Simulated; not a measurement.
# Formation energy and levels of the vacancy V_S in Li2S (Fm-3m)

Charge states of V_S in Li2S (Fm-3m), set against the band edges. Model: a cell of 384 host atoms with 1 S taken out.

Main program and level: unnamed code; place-levels on r2SCAN runs: charge-transition levels and formation energies with image-charge correction and potential alignment at the atomic sites.

## Step 1: The starting structure

The cell holds 383 atoms: 256 Li and 127 S. Cell: a = 19.713 Å, b = 19.713 Å, c = 19.713 Å, α = 109.5°, β = 109.5°, γ = 109.5°. It derives from Li2S (space group Fm-3m). Nearest the centre at fractional (0.500, 0.500, 0.500): Li16 at 2.46 Å, Li260 at 2.46 Å, Li173 at 2.46 Å, Li358 at 2.46 Å, Li338 at 2.46 Å, Li337 at 2.46 Å, Li305 at 2.46 Å, Li341 at 2.46 Å.

Known beforehand: the electronic dielectric constant, 3.95, and the static one, 7.68, computed on the host (DFPT, PBEsol).

The cell's shortest repeat is 19.7 Å.

## Step 2: Charge states

A transition level is the Fermi level at which two charge states cost the same, so each charge needs its own total energy.

The cell holds 1 electron fewer than the neutral one, with a uniform background that keeps it neutral on the whole. The electron count is odd, so at least one spin is unpaired; this run locks the moment at 1 μB.

One of the inputs; charge, spin and start change from state to state.

qp1_M1.ideal/input.yaml

```yaml
crystal:
  lattice:
    - [-5.69054241, 5.69054241, 5.69054241]
    - [5.69054241, -5.69054241, 5.69054241]
    - [5.69054241, 5.69054241, -5.69054241]
  atoms:
    - { symbol: Li, position: [0.0, 0.0, 0.25] }
    - { symbol: Li, position: [0.0, 0.25, 0.0] }
    - { symbol: Li, position: [0.0, 0.5, 0.75] }
    - { symbol: Li, position: [0.0, 0.75, 0.5] }
    - { symbol: Li, position: [0.25, 0.0, 0.0] }
    - { symbol: Li, position: [0.25, 0.25, 0.75] }
    - { symbol: Li, position: [0.25, 0.5, 0.5] }
    - { symbol: Li, position: [0.25, 0.75, 0.25] }
    - { symbol: Li, position: [0.5, 0.0, 0.75] }
    - { symbol: Li, position: [0.5, 0.25, 0.5] }
    - { symbol: Li, position: [0.5, 0.5, 0.25] }
    - { symbol: Li, position: [0.5, 0.75, 0.0] }
    - { symbol: Li, position: [0.75, 0.0, 0.5] }
    - { symbol: Li, position: [0.75, 0.25, 0.25] }
    - { symbol: Li, position: [0.75, 0.5, 0.0] }
    - { symbol: Li, position: [0.75, 0.75, 0.75] }
    - { symbol: Li, position: [0.0, 0.0, 0.75] }
    - { symbol: Li, position: [0.0, 0.25, 0.5] }
    - { symbol: Li, position: [0.0, 0.5, 0.25] }
    - { symbol: Li, position: [0.0, 0.75, 0.0] }
    - { symbol: Li, position: [0.25, 0.0, 0.5] }
    - { symbol: Li, position: [0.25, 0.25, 0.25] }
    - { symbol: Li, position: [0.25, 0.5, 0.0] }
    - { symbol: Li, position: [0.25, 0.75, 0.75] }
    - { symbol: Li, position: [0.5, 0.0, 0.25] }
    - { symbol: Li, position: [0.5, 0.25, 0.0] }
    - { symbol: Li, position: [0.5, 0.5, 0.75] }
    - { symbol: Li, position: [0.5, 0.75, 0.5] }
    - { symbol: Li, position: [0.75, 0.0, 0.0] }
    - { symbol: Li, position: [0.75, 0.25, 0.75] }
    - { symbol: Li, position: [0.75, 0.5, 0.5] }
    - { symbol: Li, position: [0.75, 0.75, 0.25] }
    - { symbol: S, position: [0.0, 0.0, 0.0] }
    - { symbol: S, position: [0.0, 0.25, 0.75] }
    - { symbol: S, position: [0.0, 0.5, 0.5] }
    - { symbol: S, position: [0.0, 0.75, 0.25] }
    - { symbol: S, position: [0.25, 0.0, 0.75] }
    - { symbol: S, position: [0.25, 0.25, 0.5] }
    - { symbol: S, position: [0.25, 0.5, 0.25] }
    - { symbol: S, position: [0.25, 0.75, 0.0] }
    - { symbol: S, position: [0.5, 0.0, 0.5] }
    - { symbol: S, position: [0.5, 0.25, 0.25] }
    - { symbol: S, position: [0.5, 0.5, 0.0] }
    - { symbol: S, position: [0.5, 0.75, 0.75] }
    - { symbol: S, position: [0.75, 0.0, 0.25] }
    - { symbol: S, position: [0.75, 0.25, 0.0] }
    - { symbol: S, position: [0.75, 0.5, 0.75] }
    - { symbol: S, position: [0.75, 0.75, 0.5] }
  supercell: [2, 2, 2]
  defects: [{ vacancy: 368 }]
total_charge: 1
basis:
  ecutwfc: 500
  xc_grid: 2
hamiltonian:
  xc: r2scan
kpoints:
  mp_grid: { grid: [1, 1, 1] }
magnetization:
  spin_polarized: true
  initial_magnetization: 1
  spin_locking: { lock_magnetization: hard }
scf:
  occupations: { method: fermi_dirac, width: 0.01 }
  max_iter: 80
output:
  forces: true
  charged_corrections:
    epsilon: 3.95
    static_epsilon: 7.68
    defect_position: [0.5, 0.5, 0.5]
  eigenvalues: true
checkpoint:
  write: "../qp1_M1.ideal.run"
  compress: false
  write_wavefunctions: false
  write_every: 100000
```

The run is started by

```console
$ dft run input.yaml --threads 32 --pin off --max-ram 84787MiB --backend cuda --events-out ev --progress --plain --runs-dir out --max-vram 78GiB
```

The energy is taken again at a 2×2×2 shifted mesh, on the structure that the input names.

The run of this state that the levels use, under r2SCAN:

qp1_M1.mesh/input.yaml

```yaml
crystal:
  checkpoint: "../qp1_M1.relax.run"
  host: checkpoint
total_charge: 1
basis:
  ecutwfc: 500
  xc_grid: 2
hamiltonian:
  xc: r2scan
kpoints:
  mp_grid: { grid: [2, 2, 2], shift: [0.5, 0.5, 0.5] }
magnetization:
  spin_polarized: true
  initial_magnetization: 1
  spin_locking: { lock_magnetization: hard }
scf:
  occupations: { method: fermi_dirac, width: 0.01 }
  max_iter: 80
output:
  forces: true
  charged_corrections:
    epsilon: 3.95
    static_epsilon: 7.68
    defect_position: [0.5, 0.5, 0.5]
  eigenvalues: true
checkpoint:
  read: "../qp1_M1.relax.run"
  write: "../qp1_M1.mesh.run"
  compress: false
  write_wavefunctions: false
  write_every: 100000
```

First single points under r2SCAN at the zone centre alone; times on 1 × NVIDIA GB200 with 32 threads of Arm Neoverse V2, shared host:

```tsv
charge	moment (μB)	occupations	outcome	time
0	0	fermi-dirac	converged	5.4 s
+1	1	fermi-dirac	converged	14 s
+2	0	fermi-dirac	converged	7.5 s
```

Relaxations under r2SCAN at the zone centre alone; times on 1 × NVIDIA GB200 with 32 threads of Arm Neoverse V2, shared host:

```tsv
charge	moment (μB)	occupations	outcome	steps	largest displacement against the far atoms (Å)	time
0	0	fixed	converged	4	0.01	18 s
+1	1	fixed	converged	4	0.19	34 s
+2	0	fixed	not converged	-	-	13 s
+2	0	fermi-dirac	converged	5	0.44	24 s
```

Single points under r2SCAN at a 2×2×2 shifted mesh; times on 1 × NVIDIA GB200 with 32 threads of Arm Neoverse V2, shared host:

```tsv
charge	moment (μB)	occupations	outcome	time
0	0	fermi-dirac	converged	53 s
+1	1	fermi-dirac	converged	1.7 min
+2	0	fermi-dirac	converged	48 s
```

Distances (Å) from the ideal centre to the nearest atoms after relaxation with r2SCAN:

```tsv
charge	moment (μB)	1.	2.	3.	4.	5.	6.
0	0	Li 2.47	Li 2.47	Li 2.47	Li 2.47	Li 2.47	Li 2.47
+1	1	Li 2.64	Li 2.64	Li 2.65	Li 2.65	Li 2.65	Li 2.65
+2	0	Li 2.91	Li 2.91	Li 2.91	Li 2.91	Li 2.91	Li 2.91
```

## Step 3: Levels against the band edges, r2SCAN, the zone centre alone

levels.ideal.yaml

```yaml
host:
  run: host.ideal.run
states: [q0.ideal.run, qp1_M1.ideal.run, qp2.ideal.run]
chemical_potentials:
  S:
    energy: -905.805179
    dataset: "<sha256 of the dataset>"
```

The run is started by

```console
$ dft place-levels levels.ideal.yaml -- --threads 32 --pin off --max-ram 84787MiB
```

Numbers of over 12 decimals in the logs are rounded to 6 here.

The log of the run:

```text
(+2/+1) 0.050 eV beneath the valence edge (-0.857 eV without the band-filling correction), in the valence band; its two readings part by 0.020 eV
(+1/0) 1.663 eV above the valence edge, 2.211 eV under the conduction edge; its two readings part by 0.001 eV
formation energy of charge +2: +3.674 eV with the Fermi level at the valence edge
formation energy of charge +1: +3.624 eV with the Fermi level at the valence edge
formation energy of charge 0: +5.287 eV with the Fermi level at the valence edge
  edges by r2scan, gap 3.873 eV; the host is sampled to repeats of 19.71 Å
[... the lines on each state left out ...]
```

Wall time 0.58 s (32 threads of Arm Neoverse V2, shared host).

Under r2SCAN the gap is 3.87 eV, (+2/+1) -0.05 (outside the gap) (with band filling), (+1/0) 1.66 eV.

## Step 4: Placing the levels, r2SCAN, the zone centre alone

levels.relax.yaml is levels.ideal.yaml with these lines changed:

```diff
-  run: host.ideal.run
-states: [q0.ideal.run, qp1_M1.ideal.run, qp2.ideal.run]
+  run: host.relax.run
+states: [q0.relax.run, qp1_M1.relax.run]
```

The run is started by

```console
$ dft place-levels levels.relax.yaml -- --threads 32 --pin off --max-ram 84787MiB
```

The log of the run:

```text
(+1/0) 2.410 eV above the valence edge, 1.463 eV under the conduction edge
formation energy of charge +1: +2.875 eV with the Fermi level at the valence edge
formation energy of charge 0: +5.285 eV with the Fermi level at the valence edge
  edges by r2scan, gap 3.873 eV; the host is sampled to repeats of 19.71 Å
[... the lines on each state left out ...]
```

It took 0.37 s on 32 threads of Arm Neoverse V2, shared host.

Under r2SCAN the gap is 3.87 eV, (+1/0) 2.41 eV.

## Step 5: place-levels, r2SCAN, one point at (¼, ¼, ¼)

The energy is taken again at one point at (¼, ¼, ¼), on the same structure.

qp1_M1.quarter/input.yaml, as its differences from qp1_M1.mesh/input.yaml of step 2:

```diff
@@ -10,3 +10,3 @@
 kpoints:
-  mp_grid: { grid: [2, 2, 2], shift: [0.5, 0.5, 0.5] }
+  mp_grid: { grid: [1, 1, 1], shift: [0.25, 0.25, 0.25] }
 magnetization:
@@ -25,5 +25,7 @@
   eigenvalues: true
+  eigenstates: { localisation: true }
+  efg: {}
 checkpoint:
   read: "../qp1_M1.relax.run"
-  write: "../qp1_M1.mesh.run"
+  write: "../qp1_M1.quarter.run"
   compress: false
```

Run time: 59 s. Hardware: 1 × NVIDIA GB200 with 32 threads; peak memory 8.2 GiB.

levels.quarter.yaml is levels.relax.yaml with these lines changed:

```diff
-  run: host.relax.run
-states: [q0.relax.run, qp1_M1.relax.run]
+  run: host.quarter.run
+states: [q0.quarter.run, qp1_M1.quarter.run, qp2.quarter.run]
+geometry_from:
+  q0.quarter.run: q0.relax.run
+  qp1_M1.quarter.run: qp1_M1.relax.run
+  qp2.quarter.run: qp2.relax_smeared.run
```

The run is started by

```console
$ dft place-levels levels.quarter.yaml -- --threads 32 --pin off --max-ram 84787MiB
```

The log of the run:

```text
(+2/+1) 1.510 eV above the valence edge, 2.364 eV under the conduction edge
(+1/0) 2.414 eV above the valence edge, 1.460 eV under the conduction edge
formation energy of charge +2: +1.367 eV with the Fermi level at the valence edge
formation energy of charge +1: +2.877 eV with the Fermi level at the valence edge
formation energy of charge 0: +5.290 eV with the Fermi level at the valence edge
  edges by r2scan, gap 3.874 eV; the host is sampled to repeats of 32.19 Å
[... the lines on each state left out ...]
```

The job ended after 1 s (32 threads of Arm Neoverse V2, shared host).

Under r2SCAN the gap is 3.87 eV, (+2/+1) 1.51, (+1/0) 2.41 eV; the stage before (r2SCAN, at other k-points) gave a gap of 3.87 eV and levels within 0.00 eV of these.

## Step 6: Placing the levels, r2SCAN, a 2×2×2 shifted mesh

A charged cell interacts with its images and the background, and its potential has another zero than the host's. place-levels removes the first by a point-charge model, screened by the static dielectric constant since the ions have relaxed around the charge, and the second by comparing potentials at atoms far from the defect.

The host is a run of the defect-free crystal in the same cutoffs, grids and k-points, so that basis and sampling errors cancel in part in the differences. The host is run in a cell of 48 atoms on a matching mesh. Its band edges are searched through the zone by a band path, so the gap is smaller than, or equal to, that on the mesh. Chemical potentials are energies per atom of S (S12 rings, Pnnm, not the stable S8 form), run with the same functional and cutoff.

levels.mesh.yaml

```yaml
host:
  run: host.mesh.run
states: [q0.mesh.run, qp1_M1.mesh.run, qp2.mesh.run]
geometry_from:
  q0.mesh.run: q0.relax.run
  qp1_M1.mesh.run: qp1_M1.relax.run
  qp2.mesh.run: qp2.relax_smeared.run
chemical_potentials:
  S:
    energy: -905.805179
    dataset: "<sha256 of the dataset>"
```

The run is started by

```console
$ dft place-levels levels.mesh.yaml -- --threads 32 --pin off --max-ram 84787MiB
```

The log of the run:

```text
[... repeated set-up lines and file paths are left out, and long positions are rounded to six places ...]
(+2/+1) 1.510 eV above the valence edge, 2.364 eV under the conduction edge
(+1/0) 2.413 eV above the valence edge, 1.460 eV under the conduction edge
formation energy of charge +2: +1.367 eV with the Fermi level at the valence edge
formation energy of charge +1: +2.877 eV with the Fermi level at the valence edge
formation energy of charge 0: +5.290 eV with the Fermi level at the valence edge
  edges by r2scan, gap 3.874 eV; the host is sampled to repeats of 45.52 Å
  the defect's cells are sampled to repeats of 45.52 Å, like sampling
  charge +2: -168135.8753 eV with its correction of +0.538 eV, at epsilon 7.68, aligned at sites: -0.0309 eV, mean over 145 atomic sites at or beyond 9.86 Å from the defect at [0.5000, 0.5000, 0.5000], with +0.000000 for the charge's moments and without [...]
[...]
charge 0: +0.000 eV for its dipole among its images, +0.000 omitted
  of states[2] (qp2.mesh.run): how wide its charge is, is not read beside other atoms or cores, and a band state would take no correction. [...]
  of states[1] (qp1_M1.mesh.run): how wide its charge is, is not read beside other atoms or cores, and a band state would take no correction. [...]
```

It took 1 s on 32 threads.

Under r2SCAN the gap is 3.87 eV, (+2/+1) 1.51, (+1/0) 2.41 eV; the stage before (r2SCAN, at other k-points) gave a gap of 3.87 eV and levels within 0.00 eV of these.

Levels between the charges placed, in eV above the valence top:

```tsv
	gap (eV)	(+2/+1)	(+1/0)
r2SCAN	3.87	1.51	2.41
```

Corrections by state:

```tsv
charge	moment (μB)	image terms and alignment (eV)	band filling (eV)	ε used	over the lowest of its charge, as the program ranks them, band filling apart (eV)
+2	0.0	0.538	-	7.68	0.000
+1	1.0	0.117	-	7.68	0.000
0	0.0	0.000	-	-	0.000
```

From the program's caveats on the states, each cut to its opening words:

- charge +2, +1 (1 μB): how wide its charge is, is not read beside other atoms or cores, and a band state would take no correction
- charge +1 (1 μB): flagged: stability check not made

The host's formation energy from the elements is -1.515 eV per atom; it sets how far the chemical potentials can move.

Limit set by the element alone; other compounds of these elements are not counted. Chemical potentials from the elements' reference states: Li 0.00 eV, S -4.55 eV. Formation energy by charge state (Li-rich; gap 3.87 eV):

```tsv
charge	at valence top (eV)	at conduction bottom (eV)	correction included (eV)
+2	-3.18	4.57	0.54
+1	-1.67	2.20	0.12
0	0.74	0.74	0.00
```

Fermi level (eV), lowest formation energy (eV) and a bar from the least value:
```
     0.00      -3.18 
     0.35      -2.48 #####
     0.70      -1.77 ###########
     1.06      -1.07 ################
     1.41      -0.36 ######################
     1.76       0.09 #########################
     2.11       0.44 ############################
     2.47       0.74 ##############################
     2.82       0.74 ##############################
     3.17       0.74 ##############################
     3.52       0.74 ##############################
     3.87       0.74 ##############################
```

Limit set by the element alone; other compounds of these elements are not counted. Chemical potentials from the elements' reference states: S 0.00 eV, Li -2.27 eV. Formation energy by charge state (S-rich; gap 3.87 eV):

```tsv
charge	at valence top (eV)	at conduction bottom (eV)	correction included (eV)
+2	1.37	9.11	0.54
+1	2.88	6.75	0.12
0	5.29	5.29	0.00
```

| Fermi level (eV) | lowest formation energy (eV) |
| --- | --- |
| 0.00 | 1.37 |
| 0.35 | 2.07 |
| 0.70 | 2.77 |
| 1.06 | 3.48 |
| 1.41 | 4.18 |
| 1.76 | 4.64 |
| 2.11 | 4.99 |
| 2.47 | 5.29 |
| 2.82 | 5.29 |
| 3.17 | 5.29 |
| 3.52 | 5.29 |
| 3.87 | 5.29 |

## Step 7: Side by side

Levels between neighbouring charges, in eV above each run's own valence top:

```tsv
	gap (eV)	(+2/+1)	(+1/0)	GPU time a state at this stage (restarts are quicker than cold starts)
r2SCAN on ideal sites, zone centre alone	3.87	-0.05	1.66	8.8 s
r2SCAN, zone centre alone (relaxations)	3.87	-	2.41	26 s
r2SCAN, (¼, ¼, ¼)	3.87	1.51	2.41	35 s
r2SCAN, 2×2×2 shifted mesh	3.87	1.51	2.41	68 s
```

## Step 8: Results

| Property | Result |
| --- | --- |
| gap of the host | 3.87 eV (r2SCAN) |
| level (plus 2/plus 1) | 1.51 eV above the valence top |
| level (plus 1/0) | 2.41 eV above the valence top |
| lowest of the charges placed, just above the valence top (0.02 eV) | +2 |
| lowest of the charges placed, just below the conduction bottom (0.02 eV) | 0 |
| lowest formation energy at mid-gap of the charges run, Li-rich | 0.27 eV |
| lowest formation energy at mid-gap of the charges run, S-rich | 4.81 eV |

**Reading.** Of the charges placed (0, +1 and +2), the lowest changes at 1.51 eV (+2/+1) and 2.41 eV (+1/0) above the valence top, in a gap of 3.87 eV. Charges above +2 and below 0 were not placed, so these runs say nothing of levels that involve them. States placed: +2 at 0 μB; +1 at 1 μB; 0 at 0 μB. Other spin states or structures, where not listed, weren't placed. What this leaves open: r2SCAN makes the gap too small and tends to spread out bound carriers.

[Logs are printed without paths, hosts, clocks, repeated set-up lines and the standing remarks that a program may print on its own settings, such as how far it seeks lower states.]

[Hosts, paths, dates, database ids (printed as entryN), source tags and the programs' standing remarks are cut or masked in the printed files.]

[Where a table of states has a column of steps, it counts the stored structures, which are thinned; the runs took as many ionic steps or more.]

[A defect's name tells the site on which it was built; relaxed atoms can leave that site.]

[For some hosts the program warned that the k-mesh of the response run may be too coarse for force constants and the static dielectric constant; such warnings are not shown here.]
